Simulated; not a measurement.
## Magnetic state of CuF2 from several starts

Wanted: the moments of CuF2 and the energy of each order that was tried.

Main program and level: unnamed code; PBE with U = 6 eV on Cu d; plane-wave spin-polarised DFT, collinear, default PAW files, self-consistent single point.

### 1. The starting structure

It takes space group P2_1/c (No. 14, monoclinic). Conventional cell: a = 3.320 Å, b = 4.540 Å, c = 5.343 Å, α = 90.00°, β = 121.44°, γ = 90.00°. Cu has 6 F at 1.91 to 2.31 Å nearest. Nearest to F lie 3 Cu at 1.91 to 2.31 Å. Farther neighbours and most contacts between anions are not listed.

Structure file:

```cif
data_structure
_symmetry_space_group_name_H-M 'P 1'
_symmetry_Int_Tables_number 1
_cell_length_a 3.3200
_cell_length_b 4.5400
_cell_length_c 5.3433
_cell_angle_alpha 90.000
_cell_angle_beta 121.437
_cell_angle_gamma 90.000
_cell_volume 68.72
loop_
_atom_site_label
_atom_site_type_symbol
_atom_site_fract_x
_atom_site_fract_y
_atom_site_fract_z
_atom_site_occupancy
Cu1 Cu 0.00000 0.00000 0.00000 1
Cu2 Cu 0.00000 0.50000 0.50000 1
F3 F 0.25600 0.30000 0.30000 1
F4 F 0.74400 0.80000 0.20000 1
F5 F 0.74400 0.70000 0.70000 1
F6 F 0.25600 0.20000 0.80000 1
```

### 2. Run 1 (ferro ++)

The first start has every moment pointing the same way.

File input.yaml:

```yaml
crystal:
  lattice:
    - [3.32, 0.0, 0.0]
    - [0.0, 4.54, 0.0]
    - [-2.7868682953, 0.0, 4.5589330534]
  atoms:
    - { symbol: Cu, position: [0.0, 0.0, 0.0], spin: 1.0 }
    - { symbol: Cu, position: [0.0, 0.5, 0.5], spin: 1.0 }
    - { symbol: F, position: [0.256, 0.3, 0.3] }
    - { symbol: F, position: [0.744, 0.8, 0.2] }
    - { symbol: F, position: [0.744, 0.7, 0.7] }
    - { symbol: F, position: [0.256, 0.2, 0.8] }
magnetization:
  spin_polarized: true
kpoints:
  mp_grid: { grid: [8, 6, 6] }
hamiltonian:
  xc: pbe
  hubbard: { sites: [{ species: Cu, l: d, u_eff: 6.0 }] }
scf:
  occupations: { method: fermi_dirac, width: 0.02 }
checkpoint:
  write: ground.run
  compress: false
  write_wavefunctions: false
  write_every: 100000
```

Launch:

```
dft run input.yaml --threads 4 --pin off --max-ram 8192MiB --backend cpu --events-out ev --progress --plain --runs-dir out
```

Numbers of over 12 decimals in the logs are rounded to 6 here.

What it wrote:

```text
Cu: projections on atomic orbitals take those of the free atom [Ne] 3s2 3p6 3d10 4s1, of charge +0.00 (hamiltonian.pseudopotentials.projection_atoms); the dataset's partial waves leave at most 2.0e-6 of an orbital's norm unspanned inside its sphere
F: projections on atomic orbitals take those of the free atom [He] 2s2 2p5, of charge +0.00 (hamiltonian.pseudopotentials.projection_atoms); the dataset's partial waves leave at most 1.6e-8 of an orbital's norm unspanned inside its sphere
Engine: dft, x86_64-unknown-linux-gnu
Pseudopotentials: kind: paw
Pseudopotential: Cu, paw, valence charge 19, recommended cutoff 420 eV (normal), Cu.paw
Pseudopotential: F, paw, valence charge 7, recommended cutoff 420 eV (normal), F.paw
Functional definition: PBE
  parameter kappa = 0.804
  parameter beta = 0.066725
  exchange = pbe_x(kappa = kappa, mu = beta*pi^2/3)
  correlation = pbe_c(beta = beta)
Crystal: 6 atoms, lattice volume = 68.716 Å³
Basis set: ecut = 420 eV, 1353 PW (Γ)
Bands: 41, of which v1, the nominal top of the filled ones, is band 33 counted from 1 (32 counted from 0)
Symmetry: 4 space group operations
Space group: P21/c (ITA 14), of the structure as read, at distance tolerance 4.1e-5 Å
Magnetic group: BNS 14.75 (UNI 82), of the structure as read, at distance tolerance 4.1e-5 Å
k-points: 104 of 288
Non-local potential: Cu, projectors of the file, l = 0: 3, l = 1: 2, l = 2: 3, l = 3: 1
Non-local potential: F, projectors of the file, l = 0: 2, l = 1: 2, l = 2: 1
PAW form: soft (Blöchl's): semilocal exchange-correlation on the pseudo side does not see the compensation charge
PAW one-centre angular grid: Cu, 590 points (default); XC on 64 Gauss nodes
PAW one-centre angular grid: F, 110 points (default); XC on 64 Gauss nodes
Initial density: superposition of atomic densities (chi_scale 0.1, normalization cell, long waves kept (reshape's long-wave potential 0.01 eV rms))
Starting moments: Σ|m| = 2 μB on 2 of 6 sites
Initial wavefunctions: pseudopotential atomic-orbital guess
Functional: x = pbe(κ = 0.804, μ = 0.219515), c = pbe(β = 0.066725)
SCF iter   1: F=—  HF=-16487.294927 eV  |F-HF|=—  |Δ(HF+E_count)|=         —  Δρ=2.10e-1 (↑8.08e-2 ↓2.10e-1)  dr2=3.92e1  dr2_m=4.13e0  M=0.354 μB ∫|m|=0.371 μB  β_m=0.30  ethr=3.10e-3  ⟨swp⟩=6.0  Hψ=32540  notcnv=0
preconditioner: auto → Kerker (q_TF=auto, 2.710 Å⁻¹)  [metal: Δε(μ)=0.000 eV  Ē_g=17.433 eV  σ=0.020 eV  W_gap=0.01  n_scr=22 (ndim 8)  ℏωp=31.7 eV  f_vac=0.126  D(μ)=7.52/eV (n_scr^D=104)]
spin=Collinear: Kerker preconditioning applied to the charge; magnetization (m = ρ↑ − ρ↓) channel mixes plain (no charge-response kernel on spin).
SCF iter   2: F=—  HF=-16478.857561 eV  |F-HF|=—  |Δ(HF+E_count)|=    8.44e0  Δρ=8.32e-2 (↑3.51e-2 ↓8.32e-2)  dr2=4.80e0  dr2_m=1.33e0  M=0.622 μB ∫|m|=0.640 μB  β_m=0.30  ethr=3.10e-3  ⟨swp⟩=3.1  Hψ=19155  notcnv=0  defer=556
SCF iter   3: F=—  HF=-16477.906167 eV  |F-HF|=—  |Δ(HF+E_count)|=   9.51e-1  Δρ=3.20e-2 (↑2.95e-2 ↓3.20e-2)  dr2=6.20e-1  dr2_m=3.20e-1  M=0.903 μB ∫|m|=0.919 μB  β_m=0.30  ethr=3.10e-3  ⟨swp⟩=2.8  Hψ=14584  notcnv=0  defer=562
SCF iter   4: F=—  HF=-16478.228141 eV  |F-HF|=—  |Δ(HF+E_count)|=   3.22e-1  Δρ=1.50e-2 (↑1.45e-2 ↓1.50e-2)  dr2=1.12e-1  dr2_m=8.90e-2  M=1.323 μB ∫|m|=1.338 μB  β_m=1.00  ethr=9.39e-4  ⟨swp⟩=2.6  Hψ=18302  notcnv=0  defer=565
SCF iter   5: F=—  HF=-16478.764426 eV  |F-HF|=—  |Δ(HF+E_count)|=   5.36e-1  Δρ=3.68e-2 (↑1.29e-2 ↓3.68e-2)  dr2=4.67e-1  dr2_m=2.96e-1  M=1.818 μB ∫|m|=1.862 μB  β_m=1.00  ethr=1.70e-4  ⟨swp⟩=3.0  Hψ=16897  notcnv=0  defer=565
SCF iter   6: F=—  HF=-16479.089325 eV  |F-HF|=—  |Δ(HF+E_count)|=   3.25e-1  Δρ=2.28e-2 (↑8.67e-3 ↓2.28e-2)  dr2=3.27e-1  dr2_m=4.98e-2  M=2.000 μB ∫|m|=2.067 μB  β_m=1.00  ethr=1.70e-4  ⟨swp⟩=2.1  Hψ=15944  notcnv=0  defer=583
SCF iter   7: F=—  HF=-16479.409354 eV  |F-HF|=—  |Δ(HF+E_count)|=   3.20e-1  Δρ=9.85e-3 (↑6.54e-3 ↓9.85e-3)  dr2=8.87e-2  dr2_m=3.38e-3  M=2.000 μB ∫|m|=2.071 μB  β_m=0.30  ethr=1.70e-4  ⟨swp⟩=3.0  Hψ=16759  notcnv=0  defer=583
Mixer restart at iter 7: flushing history
spin-set hold released at iteration 7 (site moments contracting): the magnetisation degrees of freedom join the quasi-Newton model from the next iteration; the mixer history was flushed
SCF iter   8: F=—  HF=-16479.617854 eV  |F-HF|=—  |Δ(HF+E_count)|=   2.09e-1  Δρ=8.68e-3 (↑3.11e-3 ↓8.68e-3)  dr2=3.44e-2  dr2_m=9.43e-3  M=2.000 μB ∫|m|=2.084 μB  β_m=0.65  ethr=1.34e-4  ⟨swp⟩=2.5  Hψ=14760  notcnv=0  defer=607
SCF iter   9: F=—  HF=-16479.939131 eV  |F-HF|=—  |Δ(HF+E_count)|=   3.21e-1  Δρ=1.34e-2 (↑1.83e-3 ↓1.34e-2)  dr2=8.68e-2  dr2_m=3.03e-2  M=2.000 μB ∫|m|=2.093 μB  β_m=0.82  ethr=5.21e-5  ⟨swp⟩=2.1  Hψ=15657  notcnv=0  defer=607
[...]
SCF iter  14: F=—  HF=-16480.055883 eV  |F-HF|=—  |Δ(HF+E_count)|=   3.68e-5  Δρ=8.87e-5 (↑3.68e-5 ↓8.87e-5)  dr2=8.39e-6  dr2_m=8.70e-7  M=2.000 μB ∫|m|=2.084 μB  β_m=0.97  ethr=2.09e-7  ⟨swp⟩=2.1  Hψ=12686  notcnv=0  defer=628
SCF iter  15: F=—  HF=-16480.055905 eV  |F-HF|=—  |Δ(HF+E_count)|=   2.22e-5  Δρ=4.16e-5 (↑1.34e-5 ↓4.16e-5)  dr2=7.99e-7  dr2_m=2.17e-7  M=2.000 μB ∫|m|=2.084 μB  β_m=0.98  ethr=1.27e-8  ⟨swp⟩=2.0  Hψ=13635  notcnv=0  defer=628
SCF iter  16: F=—  HF=-16480.055910 eV  |F-HF|=—  |Δ(HF+E_count)|=   5.45e-6  Δρ=3.22e-5 (↑1.62e-5 ↓3.22e-5)  dr2=1.16e-6  dr2_m=7.21e-8  M=2.000 μB ∫|m|=2.084 μB  β_m=0.99  ethr=1.21e-9  ⟨swp⟩=2.0  Hψ=14764  notcnv=0  defer=628
SCF iter  17: F=—  HF=-16480.055911 eV  |F-HF|=—  |Δ(HF+E_count)|=   1.24e-6  Δρ=1.58e-5 (↑8.34e-6 ↓1.58e-5)  dr2=2.85e-7  dr2_m=1.53e-8  M=2.000 μB ∫|m|=2.084 μB  β_m=1.00  ethr=1.21e-9  ⟨swp⟩=2.0  Hψ=14556  notcnv=0  defer=628
SCF iter  18: F=-16480.055912 eV  HF=-16480.055912 eV  |F-HF|=2.99e-8  |Δ(HF+E_count)|=   3.13e-7  Δρ=5.55e-6 (↑3.13e-6 ↓5.55e-6)  dr2=2.76e-8  dr2_m=3.29e-9  M=2.000 μB ∫|m|=2.084 μB  ethr=1.52e-10  ⟨swp⟩=3.0  Hψ=22357  notcnv=0
SCF 1 converged in 18 iterations: F = -16480.055912 eV  dr2 = 2.76e-8
  greatest PAW one-centre occupation: 1.000 electrons in one spin orbital (limit 2), on the Cu atom at site 1 (counted from 0), in its partial waves of l = 0
Symmetry: 2 space group operations
k-points: 148 of 288
Initial density: read from a saved state, or passed on in memory by an earlier SCF of this step, an earlier step, the calling program or the single point that the run made first
Starting moments: Σ|m| = 2 μB on 2 of 6 sites; this step starts from the density that it was given
Initial wavefunctions: those read from a saved state, or passed on in memory by an earlier step or the calling program
iter 1 solved again at ethr=4.19e-11 eV; its pass at ethr=1.52e-6 eV (dr2=2.76e-8 eV) is discarded
SCF iter   1: F=—  HF=-16480.055912 eV  |F-HF|=—  |Δ(HF+E_count)|=         —  Δρ=5.56e-6 (↑3.12e-6 ↓5.56e-6)  dr2=2.77e-8  dr2_m=3.28e-9  M=2.000 μB ∫|m|=2.084 μB  ethr=4.19e-11  ⟨swp⟩=1.0  Hψ=56275  notcnv=0
preconditioner: auto → Resta (q_TF=auto, 2.710 Å⁻¹)  ε∞=4.5  [insulator: Δε(μ)=2.320 eV  Ē_g=16.843 eV  σ=0.020 eV  W_gap=1.00  n_scr=22 (ndim 8)  ℏωp=31.7 eV  f_vac=0.176  D(μ)=0.00/eV (n_scr^D=0)  ε∞_Penn≈4.5]
spin=Collinear: Resta preconditioning applied to the charge; magnetization (m = ρ↑ − ρ↓) channel mixes plain (no charge-response kernel on spin).
SCF iter   2: F=—  HF=-16480.044964 eV  |F-HF|=—  |Δ(HF+E_count)|=   1.09e-2  Δρ=3.40e-3 (↑1.91e-3 ↓3.40e-3)  dr2=1.16e-2  dr2_m=7.18e-4  M=2.000 μB ∫|m|=2.081 μB  ethr=1.52e-6  ⟨swp⟩=1.6  Hψ=48976  notcnv=0
SCF iter   3: F=—  HF=-16480.055937 eV  |F-HF|=—  |Δ(HF+E_count)|=   1.10e-2  Δρ=8.52e-4 (↑4.52e-4 ↓8.52e-4)  dr2=6.31e-4  dr2_m=4.08e-5  M=2.000 μB ∫|m|=2.085 μB  ethr=1.52e-6  ⟨swp⟩=1.1  Hψ=36337  notcnv=0
SCF iter   4: F=—  HF=-16480.055908 eV  |F-HF|=—  |Δ(HF+E_count)|=   2.85e-5  Δρ=1.27e-4 (↑5.02e-5 ↓1.27e-4)  dr2=1.50e-5  dr2_m=1.22e-6  M=2.000 μB ∫|m|=2.084 μB  ethr=1.52e-6  ⟨swp⟩=1.0  Hψ=25898  notcnv=0
an SCF along what the orbitals of the run's state read of its open shells (or to have them read: on a GPU, or by another smearing), with 2 of the crystal's symmetry operations given up (148 k-points in place of 104), reached no lower state that the run goes on to. This is no proof of a minimum
SCF converged after 18 iterations
Magnetization: 2.0000 μB (34.0000 up, 32.0000 down)
Absolute magnetization: 2.0489 μB (∫|ρ↑−ρ↓|, with the PAW one-centre terms)
Spin contamination: 0.0009 ħ² per cell (⟨S²⟩ above its minimum at these occupations)
Per-site moments (μB) at R_I (Å): [(0.797470, 0.786599), (0.797470, 0.786599), (0.087191, 0.786599), (0.087191, 0.786599), (0.087191, 0.786599), (0.087191, 0.786599)]
Free energy (F): -16480.055912 eV
Harris-Foulkes:  -16480.055912 eV  (|F-HF|=2.99e-8)
Internal energy: -16480.055912 eV  (E = F + TS)
E sigma→0 (E₀):  -16480.055912 eV
Fermi energy:    6.028681 eV
--- Per-component energies (eV) ---
  E_band       = -1252.925255
  E_kinetic    = 1413.575594
  E_local      = -12611.413693  (includes V_loc(G=0)·N_el)
  E_nonlocal   = 1071.484427
  E_hartree    = 5355.113360
  E_xc         = -493.079504
  E_vxc        = -633.208726  (∫ρ·V_xc dr)
  E_hubbard    = 1.281061  (on-site DFT+U / exact-exchange correction)
  E_vhub       = -52.454860  (the Hubbard potential's part of the band-sum identity)
  E_paw        = -4120.182506  (= ΣΔE_a)
  E_vpaw       = -1151.138183  (= ΣTr[D̂ρ^β])
  E_aug_tail   = 0.008900  (compensation charges beyond the density's cutoff)
  E_ewald      = -7096.843550
  E_smearing   = -0.000000  (= −TS)
  E_closure    = 0.000000  (closes the sum)
  Σ components = -16480.055912   (vs F -16480.055912, Δ=0.00e0)
Occupation matrices written to <dir>
```

It took 34 s on 4 threads of Intel Xeon Platinum 8488C (Sapphire Rapids), shared host; peak memory 2.4 GiB; 2.2 min of CPU time.

Site moment by atom:

| atom | site moment (μB) |
| --- | --- |
| Cu1 | 0.797 |
| Cu2 | 0.797 |
| F3 | 0.087 |
| F4 | 0.087 |
| F5 | 0.087 |
| F6 | 0.087 |

The run ends ferromagnetic, with moments up to 0.797 μB.

### 3. Run 2 (antiferro q=(0,1/2,1/2) +−+−)

Wavevectors q are in fractions of the reciprocal vectors of the first cell as typed.

Now an order with opposed moments, at the same cutoff and smearing.

To compare like with like, the orbital state of the lowest run so far is carried over.

This order needs a doubled cell of 12 atoms.

File input.yaml:

```yaml
crystal:
  lattice:
    - [3.32, 0.0, 0.0]
    - [0.0, 9.08, 0.0]
    - [-2.7868682953, 4.54, 4.5589330534]
  atoms:
    - { symbol: Cu, position: [0.0, 0.0, 0.0], spin: 1.0 }
    - { symbol: Cu, position: [0.0, 0.5, 0.0], spin: -1.0 }
    - { symbol: Cu, position: [0.0, 0.0, 0.5], spin: 1.0 }
    - { symbol: Cu, position: [0.0, 0.5, 0.5], spin: -1.0 }
    - { symbol: F, position: [0.256, 0.0, 0.3] }
    - { symbol: F, position: [0.256, 0.5, 0.3] }
    - { symbol: F, position: [0.744, 0.3, 0.2] }
    - { symbol: F, position: [0.744, 0.8, 0.2] }
    - { symbol: F, position: [0.744, 0.0, 0.7] }
    - { symbol: F, position: [0.744, 0.5, 0.7] }
    - { symbol: F, position: [0.256, 0.7, 0.8] }
    - { symbol: F, position: [0.256, 0.2, 0.8] }
magnetization:
  spin_polarized: true
kpoints:
  mp_grid: { grid: [8, 3, 6] }
hamiltonian:
  xc: pbe
  hubbard:
    occupation_matrices:
      a0_more:
        matrix:
          - [0.9961, -0.0002, 0.0009, -0.0001, 0.0005]
          - [-0.0002, 0.9941, 0.0003, -0.0005, -0.0024]
          - [0.0009, 0.0003, 0.9939, -0.0015, 0.0005]
          - [-0.0001, -0.0005, -0.0015, 0.9962, 0.0]
          - [0.0005, -0.0024, 0.0005, 0.0, 0.9941]
      a0_less:
        matrix:
          - [0.9573, 0.0618, 0.1282, 0.0674, 0.0672]
          - [0.0618, 0.8957, -0.2005, -0.1066, -0.1084]
          - [0.1282, -0.2005, 0.5807, -0.219, -0.2154]
          - [0.0674, -0.1066, -0.219, 0.8816, -0.1139]
          - [0.0672, -0.1084, -0.2154, -0.1139, 0.8797]
      a1_more:
        matrix:
          - [0.9961, -0.0002, -0.0009, -0.0001, -0.0005]
          - [-0.0002, 0.9941, -0.0003, -0.0005, 0.0024]
          - [-0.0009, -0.0003, 0.9939, 0.0015, 0.0005]
          - [-0.0001, -0.0005, 0.0015, 0.9962, 0.0]
          - [-0.0005, 0.0024, 0.0005, 0.0, 0.9941]
      a1_less:
        matrix:
          - [0.9573, 0.0618, -0.1282, 0.0674, -0.0672]
          - [0.0618, 0.8957, 0.2005, -0.1066, 0.1084]
          - [-0.1282, 0.2005, 0.5807, 0.219, -0.2154]
          - [0.0674, -0.1066, 0.219, 0.8816, 0.1139]
          - [-0.0672, 0.1084, -0.2154, 0.1139, 0.8797]
    sites:
      - { site: 0, l: d, u_eff: 6.0, starting_ns: [{ spin: up, occupation_matrix: a0_more }, { spin: down, occupation_matrix: a0_less }] }
      - { site: 1, l: d, u_eff: 6.0, starting_ns: [{ spin: up, occupation_matrix: a0_less }, { spin: down, occupation_matrix: a0_more }] }
      - { site: 2, l: d, u_eff: 6.0, starting_ns: [{ spin: up, occupation_matrix: a1_more }, { spin: down, occupation_matrix: a1_less }] }
      - { site: 3, l: d, u_eff: 6.0, starting_ns: [{ spin: up, occupation_matrix: a1_less }, { spin: down, occupation_matrix: a1_more }] }
scf:
  occupations: { method: fermi_dirac, width: 0.02 }
  lower_state_search: "off"
checkpoint:
  write: ground.run
  compress: false
  write_wavefunctions: false
  write_every: 100000
output:
  write_density: true
  write_potential: true
  elf: true
  volumetric_format: npy
```

What it wrote:

```text
[...]
Crystal: 12 atoms, lattice volume = 137.432 Å³
Basis set: ecut = 420 eV, 2685 PW (Γ)
Bands: 82, of which v1, the nominal top of the filled ones, is band 66 counted from 1 (65 counted from 0)
Symmetry: 2 space group operations
[...]
k-points: 74 of 144
[...]
Starting moments: Σ|m| = 4 μB on 4 of 12 sites
Starting magnetic order: antiferromagnet; a translation exchanges its spin sublattices: spin-degenerate at every k-point
[...]
SCF iter   1: F=—  HF=-32969.348650 eV  |F-HF|=—  |Δ(HF+E_count)|=         —  Δρ=1.37e-1 (↑1.37e-1 ↓1.37e-1)  dr2=5.95e1  dr2_m=5.20e0  M=0.000 μB ∫|m|=2.134 μB  β_m=0.30  ethr=3.10e-3  ⟨swp⟩=6.0  Hψ=22602  notcnv=0  defer=17
[...]
SCF iter  16: F=-32960.161287 eV  HF=-32960.161287 eV  |F-HF|=5.23e-8  |Δ(HF+E_count)|=   6.77e-7  Δρ=3.25e-6 (↑3.25e-6 ↓3.25e-6)  dr2=1.70e-8  dr2_m=4.91e-9  M=0.000 μB ∫|m|=3.951 μB  ethr=7.58e-11  ⟨swp⟩=9.1  Hψ=25209  notcnv=0
SCF 1 converged in 16 iterations: F = -32960.161287 eV  dr2 = 1.70e-8
[...]
SCF converged after 16 iterations
Magnetization: 0.0000 μB (66.0000 up, 66.0000 down)
Absolute magnetization: 3.8894 μB (∫|ρ↑−ρ↓|, with the PAW one-centre terms)
[...]
Per-site moments (μB) at R_I (Å): [(0.786231, 0.786599), (-0.786231, 0.786599), (0.788578, 0.786599), (-0.788578, 0.786599), (0.083553, 0.786599), (-0.083553, 0.786599), (-0.0001777, 0.786599), (0.0001777, 0.786599), (0.083553, 0.786599), (-0.083553, 0.786599), (-0.0001777, 0.786599), (0.0001777, 0.786599)]
Free energy (F): -32960.161287 eV
[...]
Internal energy: -32960.161287 eV  (E = F + TS)
E sigma→0 (E₀):  -32960.161287 eV
Fermi energy:    6.070503 eV
[...]
--- Specified on-site occupations, and those of the state reported ---
  electrons in the specified blocks: 36.6776 specified, 36.6943 found
  site 3 (l=d) ↑: largest change of an orbital's occupation 0.0158; electrons 4.1950 specified, 4.2004 found; spectral distance 0.0046
  site 2 (l=d) ↓: largest change of an orbital's occupation 0.0158; electrons 4.1950 specified, 4.2004 found; spectral distance 0.0046
[...]
--- Band table (eV; the first three rows and the last of 148) ---
  k-point 0 ↑: bands = [... 62 lower, 4.0913, 4.2764, 4.3337, 4.5854, 7.4294, 8.0828, 9.5422, 13.4112, ... 12 higher]
  k-point 1 ↑: bands = [... 62 lower, 4.1372, 4.2554, 4.2992, 4.5444, 7.5079, 8.0680, 9.9297, 12.9670, ... 12 higher]
  k-point 2 ↑: bands = [... 62 lower, 4.1660, 4.2426, 4.2632, 4.4298, 7.6993, 8.0115, 10.9078, 12.3962, ... 12 higher]
  k-point 73 ↓: bands = [... 62 lower, 3.7413, 3.8160, 3.9275, 4.4358, 7.4661, 8.0427, 13.9628, 14.2470, ... 12 higher]
Occupation matrices written to <dir>
```

The job ended after 16 s (4 threads; peak memory 1.5 GiB).

Site moment by atom:

| atom | site moment (μB) |
| --- | --- |
| Cu1 | 0.786 |
| Cu2 | -0.786 |
| Cu3 | 0.789 |
| Cu4 | -0.789 |
| F5 | 0.084 |
| F6 | -0.084 |
| F7 | 0.000 |
| F8 | 0.000 |
| F9 | 0.084 |
| F10 | -0.084 |
| F11 | 0.000 |
| F12 | 0.000 |

The run ends antiferromagnetic, with moments up to 0.789 μB, 4.12 meV an atom below the first run in free energy.

(Part 1 of 3 ends here.)

[Logs and program files are shortened in this print: banners, set-up blocks, solver, clock and traceback lines can be left out without a mark of their own.]

[Logs are printed without paths, hosts, clocks, repeated set-up lines and the standing remarks that a program may print on its own settings, such as how far it seeks lower states.]

[Hosts, paths, dates, database ids (printed as entryN), source tags and the programs' standing remarks are cut or masked in the printed files.]

[Where a cell is said to come from a database of computed structures, the database is the Materials Project.]
